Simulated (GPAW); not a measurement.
# The As K excitation threshold of BAs (F-43m) under uniform strain

For each volume the threshold was computed as E(hole) − E(ground) plus the lowest empty eigenvalue of the hole cell (GPAW, PBE, 12-atom cell, total energies on 4×3×4 k points, the eigenvalue on 5×5×5, hole spin-paired). The values are raw; only their change is used. The threshold is the spectrum's zero, where absorption may be weak, not the visible edge.

| volume | ln(V/V₀) | threshold (eV) |
| --- | --- | --- |
| V × 0.94 | -0.06188 | 11903.345 |
| V × 0.97 | -0.03046 | ? |
| V × 1 | +0.00000 | 11903.347 |
| V × 1.03 | +0.02956 | 11903.346 |
| V × 1.06 | +0.05827 | 11903.343 |

Q: Fit a straight line in ln(V/V₀), give its slope, and predict the threshold at V × 0.97.

The means of the given rows are x̄ = +0.00649 and Ē = 11903.345 eV. Σ(x − x̄)(E − Ē) = -9.347e-05 and Σ(x − x̄)² = 0.00793, so the slope is -0.01 eV, and the line passes the given rows within 0.002 eV. At x = -0.03046 it gives 11903.345 + (-0.01) × (-0.03695) = 11903.346 eV. The run gives 11903.347 eV, a miss of -0.001 eV over a total move of -0.002 eV. The slope is the clamped-ion volume deformation potential of the lowest empty level of the hole cell on this mesh (the hole may pull it below the band edge) against the As 1s level, with the hole's relaxation included: the threshold falls by 0.000 eV for 1 % of expansion. The charged cell's image error also scales with the cell's size and isn't taken out.

Wall times in the study that this comes from, which may hold more runs than are used here (GPAW, PBE, BAs, cutoff 430 eV), all on 4 MPI ranks of Arm Neoverse V2, shared host:

| run | atoms | k-mesh | spectrum's k-mesh | empty bands | core hole | wall time |
| --- | --- | --- | --- | --- | --- | --- |
| SCF | 2 | 9×9×9 | – | – | – | 3.8 s |
| core-level spectrum | 12 | 4×3×4 | 5×5×5 | 100 | FCH | 76 s |
| core-level spectrum | 12 | 4×3×4 | 5×5×5 | 94 | FCH | 68 s |
| core-level spectrum | 12 | 4×3×4 | 5×5×5 | 97 | FCH | 71 s |
| core-level spectrum | 12 | 4×3×4 | 5×5×5 | 103 | FCH | 2.1 min |
| core-level spectrum | 12 | 4×3×4 | 5×5×5 | 106 | FCH | 2.2 min |

[Hosts, paths, dates, database ids (printed as entryN), source tags and the programs' standing remarks are cut or masked in the printed files.]

[Lists of maxima count a maximum above −3 eV only where it reaches 4 % of the highest in the window and stands out from its surroundings by 2 % of it (1.5 % where it reaches 55 %); shoulders and weaker maxima are passed over, and of the rest the first, up to two pre-edge ones and the few strongest are named.]
